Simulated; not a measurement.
# Be3N2 (P6_3/mmc): V_N (site 2), q = 0

Wanted: the geometry of V_N (site 2) at charge 0 in Be3N2 (P6_3/mmc), and the states that it brings. We take a cell of 120 host atoms with 1 N taken out.

Calculated with an electronic-structure code; plane-wave PAW DFT, PBEsol; relaxation and single points of a defect supercell.

This is a report of a sequence of runs, with most program output left out.

## Step 1: Starting point

The cell holds 119 atoms: 72 Be and 47 N. Its edges and angles: a = 9.829 Å, b = 9.829 Å, c = 9.710 Å, α = 90.0°, β = 90.0°, γ = 120.0°. It derives from Be3N2 (space group P6_3/mmc). Nearest the centre at fractional (0.500, 0.667, 0.750): Be106 at 1.64 Å, Be48 at 1.64 Å, Be107 at 1.64 Å, Be97 at 1.67 Å, Be94 at 1.67 Å, N118 at 2.84 Å, N30 at 2.84 Å, N119 at 2.84 Å.

The host's dielectric constants go in as inputs: (4.54, 4.54, 5.47) for the electrons alone, (11.71, 11.71, 32.82) with the ions, from a response run on this crystal (DFPT, PBEsol) at that run's own cell.

The cell's shortest repeat is 9.7 Å.

Spin is on, and the cell's moment is fixed at 1 μB.

## Step 2: Geometry, PBEsol

Random displacements of about 0.05 Å break the site symmetry at the start, so that the relaxation can reach a distorted minimum if there is one. Forces are taken at one point at (¼, ¼, ¼). The electron count is odd, so at least one spin is unpaired; this run locks the moment at 1 μB.

The input, q0_M1.relax/input.yaml:

```yaml
crystal:
  lattice:
    - [4.25594168, 2.45716908, 0.0]
    - [-4.25594168, 2.45716908, 0.0]
    - [0.0, 0.0, 9.71005664]
  atoms:
    - { symbol: Be, position: [0.0, 0.66666667, 0.07824696] }
    - { symbol: Be, position: [0.33333333, 0.33333333, 0.07824696] }
    - { symbol: Be, position: [0.66666667, 0.0, 0.07824696] }
    - { symbol: Be, position: [0.0, 0.33333333, 0.57824696] }
    - { symbol: Be, position: [0.33333333, 0.0, 0.57824696] }
    - { symbol: Be, position: [0.66666667, 0.66666667, 0.57824696] }
    - { symbol: Be, position: [0.0, 0.33333333, 0.92175304] }
    - { symbol: Be, position: [0.33333333, 0.0, 0.92175304] }
    - { symbol: Be, position: [0.66666667, 0.66666667, 0.92175304] }
    - { symbol: Be, position: [0.0, 0.66666667, 0.42175304] }
    - { symbol: Be, position: [0.33333333, 0.33333333, 0.42175304] }
    - { symbol: Be, position: [0.66666667, 0.0, 0.42175304] }
    - { symbol: Be, position: [0.0, 0.0, 0.25] }
    - { symbol: Be, position: [0.33333333, 0.66666667, 0.25] }
    - { symbol: Be, position: [0.66666667, 0.33333333, 0.25] }
    - { symbol: Be, position: [0.0, 0.0, 0.75] }
    - { symbol: Be, position: [0.33333333, 0.66666667, 0.75] }
    - { symbol: Be, position: [0.66666667, 0.33333333, 0.75] }
    - { symbol: "N", position: [0.0, 0.0, 0.0] }
    - { symbol: "N", position: [0.33333333, 0.66666667, 0.0] }
    - { symbol: "N", position: [0.66666667, 0.33333333, 0.0] }
    - { symbol: "N", position: [0.0, 0.0, 0.5] }
    - { symbol: "N", position: [0.33333333, 0.66666667, 0.5] }
    - { symbol: "N", position: [0.66666667, 0.33333333, 0.5] }
    - { symbol: "N", position: [0.0, 0.66666667, 0.25] }
    - { symbol: "N", position: [0.33333333, 0.33333333, 0.25] }
    - { symbol: "N", position: [0.66666667, 0.0, 0.25] }
    - { symbol: "N", position: [0.0, 0.33333333, 0.75] }
    - { symbol: "N", position: [0.33333333, 0.0, 0.75] }
    - { symbol: "N", position: [0.66666667, 0.66666667, 0.75] }
  supercell: [2, 2, 1]
  defects: [{ vacancy: 117 }]
basis:
  ecutwfc: 420
  xc_grid: 2
hamiltonian:
  xc: pbesol
kpoints:
  mp_grid: { grid: [1, 1, 1], shift: [0.25, 0.25, 0.25] }
magnetization:
  spin_polarized: true
  initial_magnetization: 1
  spin_locking: { lock_magnetization: hard }
scf:
  occupations: { method: fixed }
  max_iter: 100
output:
  forces: true
  charged_corrections:
    epsilon: [4.54, 4.54, 5.47]
    static_epsilon: [11.71, 11.71, 32.82]
relax:
  f_tol: 0.02
  max_steps: 80
  random_displacement: { amplitude: 0.05, seed: 572 }
checkpoint:
  write: "../q0_M1.relax.run"
  compress: false
  write_wavefunctions: true
  write_every: 100000
```

Command:

```bash
$ dft run input.yaml --threads 4 --pin off --max-ram 7536MiB --backend cpu --events-out ev --progress --plain --runs-dir out
```

It took 2.6 min on 4 threads of Arm Neoverse V2, shared host; peak memory 2.9 GiB.

Step by step:

```
step  energy less that of the first step (eV)  largest force component (eV/Å)
   1                                   0.0000                          1.9422
   2                                  -1.8941                          1.1210
   3                                  -2.8248                          0.5529
   4                                  -2.8536                          0.1612
   5                                  -2.8709                          0.0177
   6                                  -2.8709                          0.0175
```

The atoms that moved most (Å, from the sites as typed, ahead of the random displacement, the mean shift of all atoms taken out):

```
 atom      dx      dy      dz  length
Be107  -0.001  -0.197   0.000   0.197
 Be48   0.170   0.096   0.000   0.195
Be106  -0.169   0.096  -0.003   0.194
 Be94  -0.002  -0.001  -0.159   0.159
 Be97   0.000  -0.002   0.159   0.159
  N60   0.070  -0.002   0.000   0.070
 N119  -0.035  -0.060   0.001   0.070
  N89   0.035  -0.060   0.001   0.070
```

The largest force component ends at 0.0175 eV/Å, within the tolerance of 0.02 eV/Å. The energy fell by 2.87 eV, counted from the randomly displaced start.

Neighbours of the ideal centre at the end:

```
 atom  distance (Å)
Be107         1.439
 Be48         1.442
Be106         1.446
 Be97         1.823
 Be94         1.831
  N89         2.766
  N60         2.766
 N119         2.767
 N118         2.769
  N59         2.770
  N30         2.772
```

## Step 3: Single point on the relaxed structure

Defect states can disperse in a cell of this size, so the energy is taken again at a 2×2×2 shifted mesh, on the relaxed structure. This run also reports how far each state near the gap is spread, and the spin density at the nuclei.

The sampling is now a 2×2×2 shifted mesh.

The input, q0_M1.point/input.yaml:

```yaml
crystal:
  checkpoint: "../q0_M1.relax.run"
  host: checkpoint
basis:
  ecutwfc: 420
  xc_grid: 2
hamiltonian:
  xc: pbesol
kpoints:
  mp_grid: { grid: [2, 2, 2], shift: [0.5, 0.5, 0.5] }
magnetization:
  spin_polarized: true
  initial_magnetization: 1
  spin_locking: { lock_magnetization: hard }
scf:
  occupations: { method: fermi_dirac, width: 0.01 }
  max_iter: 100
output:
  forces: true
  eigenvalues: true
  charged_corrections:
    epsilon: [4.54, 4.54, 5.47]
    static_epsilon: [11.71, 11.71, 32.82]
    defect_position: [0.5, 0.666667, 0.75]
  eigenstates: { localisation: true }
  populations: true
  efg: {}
  band_densities: [{ bands: [v1, v1] }, { bands: [c1, c1] }]
  write_density: true
  write_potential: true
  volumetric_format: npy
  elf: true
checkpoint:
  read: "../q0_M1.relax.run"
  write: "../q0_M1.point.run"
  compress: false
  write_wavefunctions: false
  write_every: 100000
```

Wall time 4.8 min (4 threads); peak memory 5.1 GiB.

Under PBEsol at a 2×2×2 shifted mesh the largest force component on this structure is 0.04 eV/Å.

From eigenstates.tsv, first k-point; energies on the run's zero. The participation number counts the atoms that a state is spread over, of 119; bands count from 0.

```
spin  band  energy (eV)  occupation  participation  largest share on  share
down   183        7.167        1.00           59.8               N26   0.04
down   184        7.221        1.00           53.8               N26   0.05
down   185        7.279        1.00           64.4              N115   0.03
down   186        7.321        1.00           56.6              N116   0.03
down   187        7.561        1.00           61.3               N26   0.03
down   188        7.640        1.00           21.5             Be107   0.10
down   189       10.927        0.00           14.9              Be97   0.14
down   190       12.192        0.00          106.1              Be14   0.02
down   191       12.223        0.00           84.5             Be106   0.02
down   192       12.300        0.00           93.7             Be107   0.03
down   193       12.764        0.00           64.4             Be107   0.06
  up   184        7.213        1.00           53.2               N87   0.05
  up   185        7.271        1.00           65.4              N115   0.03
  up   186        7.318        1.00           56.5              N116   0.04
  up   187        7.453        1.00           29.8             Be107   0.08
  up   188        7.558        1.00           61.2               N26   0.03
  up   189       10.391        1.00           13.0              Be97   0.15
  up   190       12.153        0.00          106.7              Be94   0.02
  up   191       12.163        0.00           79.3             Be106   0.03
  up   192       12.251        0.00           91.3             Be107   0.02
  up   193       12.651        0.00           47.2             Be107   0.08
  up   194       12.684        0.00           49.9              Be48   0.06
```

Under PBEsol at the first k-point of a 2×2×2 shifted mesh, the highest filled state is spin up, spread over 13 of 119 atoms, and the lowest empty one, 0.54 eV above it, is spin down, spread over 15 of 119 atoms.

Löwdin populations of the atoms near the centre, and their excess over far atoms of the same element, which can also hold differences between inequivalent host sites (the log counts sites from 0):

```
 atom  distance from the centre (Å)  electrons  excess
Be107                          1.44      0.736   0.216
 Be48                          1.44      0.736   0.216
Be106                          1.45      0.736   0.215
 Be97                          1.82      0.794   0.274
 Be94                          1.83      0.793   0.273
  N89                          2.77      6.863   0.031
  N60                          2.77      6.863   0.031
 N119                          2.77      6.863   0.031
```

The largest moments in the atoms' spheres: Be97 0.06, Be94 0.06, N112 0.02, N54 0.02, N113 0.02, N51 0.02 μB.

Isotropic hyperfine couplings from the contact spin densities (Fermi contact term with core polarisation, no dipolar part), the largest:

```
 atom  isotope  distance from the centre (Å)  contact spin density (e/Å³)  A (MHz)
 Be97      9Be                          1.82                        0.397    -37.0
 Be94      9Be                          1.83                        0.394    -36.7
  N54      14N                          2.98                        0.173      8.3
 N112      14N                          2.97                        0.172      8.2
 N110      14N                          2.97                        0.172      8.2
  N51      14N                          2.97                        0.171      8.2
 N113      14N                          2.97                        0.170      8.2
 N109      14N                          2.97                        0.170      8.1
Be106      9Be                          1.45                      -0.0278      2.6
Be107      9Be                          1.44                      -0.0278      2.6
```

Spin density in the ab plane at fractional z = 0.750, through the centre, with atoms of Be and N within 0.45 Å of it.

Ten even steps from '_' (-6.21 × 1e-3 e/Å³) to '@' (3.05 × 1e-3 e/Å³), each cell a mean:
```
**********************************--__--++**************
********************************++----++****************
****************++++************************++++++++++**
**************++====--==**********%%@@##**++::++==++****
**************++++::..++**++++==++%%@@%%**--__++********
****************++==++**++==::..::++####**++++**********
********************%%##--..____..--++******************
******************%%@@++..______..--++******************
****************##@@##::______..--++********************
************++++####==::..__..--++****++****************
**********==::++****==----==##%%##++--==****************
******++++::..++****++++**@@@@##++::..++++**************
****++==++++++**********####****++==++==++**************
********************++++************++++****************
****************++--..--++******************************
****************++====++********************************
****************++==++**********************************
****************++++************************************
********************************************************
********************************************************
********************************************************
****************************************++++************
************************************++==++**************
************************************++++++**************
```
Columns run along a (9.8 Å), rows up along b (9.8 Å). Atoms in or near the plane, at fractional coordinates: Be at (0.00, 0.00), Be at (0.17, 0.33), Be at (0.33, 0.17), N at (0.00, 0.17), N at (0.17, 0.00), N at (0.34, 0.34), Be at (0.00, 0.50), Be at (0.17, 0.83), Be at (0.35, 0.67), N at (0.00, 0.67), N at (0.17, 0.50), N at (0.34, 0.83), Be at (0.50, 0.00), Be at (0.67, 0.34) and more.

ELF of down spins in the ab plane at fractional z = 0.750, through the centre, with atoms of Be and N within 0.45 Å of it. It is the smooth field of the valence electrons, not physical close to the nuclei.

Ten even steps from '0' (0.01) to '9' (0.97), each cell a mean:
```
0687367511243006862674012420
2678885225788315778852367872
1356631477787313687425777872
0121003872376202431068625751
1342017863674113100388447620
6787226788863467411577887324
6786213576414899842346752267
1674001220017999841112101685
5762023430059998521244103884
8632578873268863346788514788
4137867873244201687688412467
0278416741121004872376200120
0487467411466216864773112430
1478885236888415788842367884
1246631576687302566215877873
0121004871475101210058724761
1342017865773113420178547730
6887226788732468872267887424
6786213564126767862146752267
1674001100168516740012101685
5762124410388457620133003884
8622578851478886324678414788
4147778851246741377788512467
0288327720012002883377200120
```
Columns run along a (9.8 Å), rows up along b (9.8 Å). Atoms in or near the plane, at fractional coordinates: Be at (0.00, 0.00), Be at (0.17, 0.33), Be at (0.33, 0.17), N at (0.00, 0.17), N at (0.17, 0.00), N at (0.34, 0.34), Be at (0.00, 0.50), Be at (0.17, 0.83), Be at (0.35, 0.67), N at (0.00, 0.67), N at (0.17, 0.50), N at (0.34, 0.83), Be at (0.50, 0.00), Be at (0.67, 0.34) and more.

Valence density in the ab plane at fractional z = 0.750, through the centre, with atoms of Be and N within 0.45 Å of it. It is the smooth field of the valence electrons, not physical close to the nuclei.

Values in e/Å³, 13 rows by 16 columns, each cell a mean:
```
0.3 1.2 2.5 1.2 0.2 0.3 0.5 0.4 0.3 1.3 2.7 1.3 0.2 0.3 0.5 0.3
0.2 0.4 0.5 0.3 0.8 2.2 1.9 0.4 0.2 0.5 0.5 0.3 1.0 2.5 1.5 0.3
0.3 0.4 0.2 0.4 1.8 2.9 1.1 0.2 0.1 0.2 0.1 0.6 2.2 2.7 0.8 0.2
2.3 1.1 0.3 0.2 0.6 0.6 0.3 0.2 0.2 0.2 0.2 0.3 0.7 0.5 0.3 1.1
2.7 0.6 0.1 0.2 0.3 0.2 0.2 0.2 0.2 0.2 0.2 0.3 0.3 0.2 0.7 2.7
0.6 0.3 1.1 1.9 0.9 0.2 0.2 0.2 0.2 0.4 1.3 1.8 0.7 0.2 0.4 0.9
0.2 1.0 3.1 2.4 0.5 0.2 0.3 0.3 0.3 1.3 3.3 2.0 0.3 0.1 0.2 0.3
0.2 0.6 1.1 0.6 0.4 1.3 1.4 0.5 0.2 0.7 1.0 0.4 0.4 1.1 1.2 0.4
0.1 0.3 0.2 0.4 1.7 3.3 1.7 0.2 0.1 0.3 0.2 0.4 1.7 3.4 1.6 0.2
0.9 0.8 0.3 0.3 1.0 1.2 0.4 0.4 0.9 0.8 0.3 0.4 1.2 1.4 0.4 0.4
3.2 1.0 0.2 0.2 0.3 0.2 0.5 2.2 3.2 1.0 0.2 0.2 0.3 0.2 0.5 2.2
1.4 0.3 0.3 0.7 0.5 0.3 0.7 1.9 1.4 0.3 0.3 0.6 0.5 0.2 0.7 1.9
0.3 0.7 2.4 2.6 0.6 0.1 0.2 0.4 0.2 0.7 2.3 2.4 0.6 0.1 0.2 0.4
```
Columns run along a (9.8 Å), rows up along b (9.8 Å). Atoms in or near the plane, at fractional coordinates: Be at (0.00, 0.00), Be at (0.17, 0.33), Be at (0.33, 0.17), N at (0.00, 0.17), N at (0.17, 0.00), N at (0.34, 0.34), Be at (0.00, 0.50), Be at (0.17, 0.83), Be at (0.35, 0.67), N at (0.00, 0.67), N at (0.17, 0.50), N at (0.34, 0.83), Be at (0.50, 0.00), Be at (0.67, 0.34) and more.

(Part 1 of 2 ends here.)

[Logs are printed without paths, hosts, clocks, repeated set-up lines and the standing remarks that a program may print on its own settings, such as how far it seeks lower states.]

[Hosts, paths, dates, database ids (printed as entryN), source tags and the programs' standing remarks are cut or masked in the printed files.]

[A defect's name tells the site on which it was built; relaxed atoms can leave that site.]

[For some hosts the program warned that the k-mesh of the response run may be too coarse for force constants and the static dielectric constant; such warnings are not shown here.]
